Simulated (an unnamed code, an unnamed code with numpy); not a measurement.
Computed results, one entry a study.

```xyz
10
Lattice="1.395 -4.638 0.000 1.395 4.638 0.000 0.000 0.000 7.149" Properties=species:S:1:pos:R:3 pbc="T T T" subject="Band extrema and thermoelectric coefficients of Ga2O3" method="DFT PBEsol, scalar-relativistic, plane waves, PAW; PAW set soft_1" program="unnamed code and the unnamed code with numpy post-processing" settings_of_one_run="cutoff 600 eV, 8×8×4 k-mesh, fixed occupations, PAW set soft 1" cost="7 runs, 1.7 min in all on 8 threads of Arm Neoverse V1, shared host (the runs of this entry)" notes="Semilocal functionals usually give gaps that are too small, and light masses that are too light along with them. Spin–orbit coupling is left out, which can shift and split bands of the heavier elements. A zone-centre mode is imaginary: this structure is unstable and would distort." gap="1.482 eV, indirect" valence_band_maximum="Γ–Σ0 at 0.21" conduction_band_minimum="Γ" electron_masses_m="0.175, 0.185, 0.196" hole_masses_m="0.551, 2.34, 4.92" hole_valleys="2" seebeck_coefficient_at_300_k_p_type_1e19_cm_minus3_x_y_z="424, 446, 432 µV/K"
Ga    1.395    2.334    5.362
Ga    1.395   -2.334    1.787
Ga    0.000    0.000    0.000
Ga    0.000    0.000    3.575
O     1.395    1.282    3.044
O     1.395   -1.282    4.105
O     1.395   -1.282    6.619
O     1.395    1.282    0.530
O     1.395    3.661    1.787
O     1.395   -3.661    5.362
```

[Launcher and loader lines and one remark on files are left out of these logs.]

[Logs are printed without paths, hosts, clocks, repeated set-up lines and the standing remarks that a program may print on its own settings, such as how far it seeks lower states.]

[Hosts, paths, dates, database ids (printed as entryN), source tags and the programs' standing remarks are cut or masked in the printed files.]
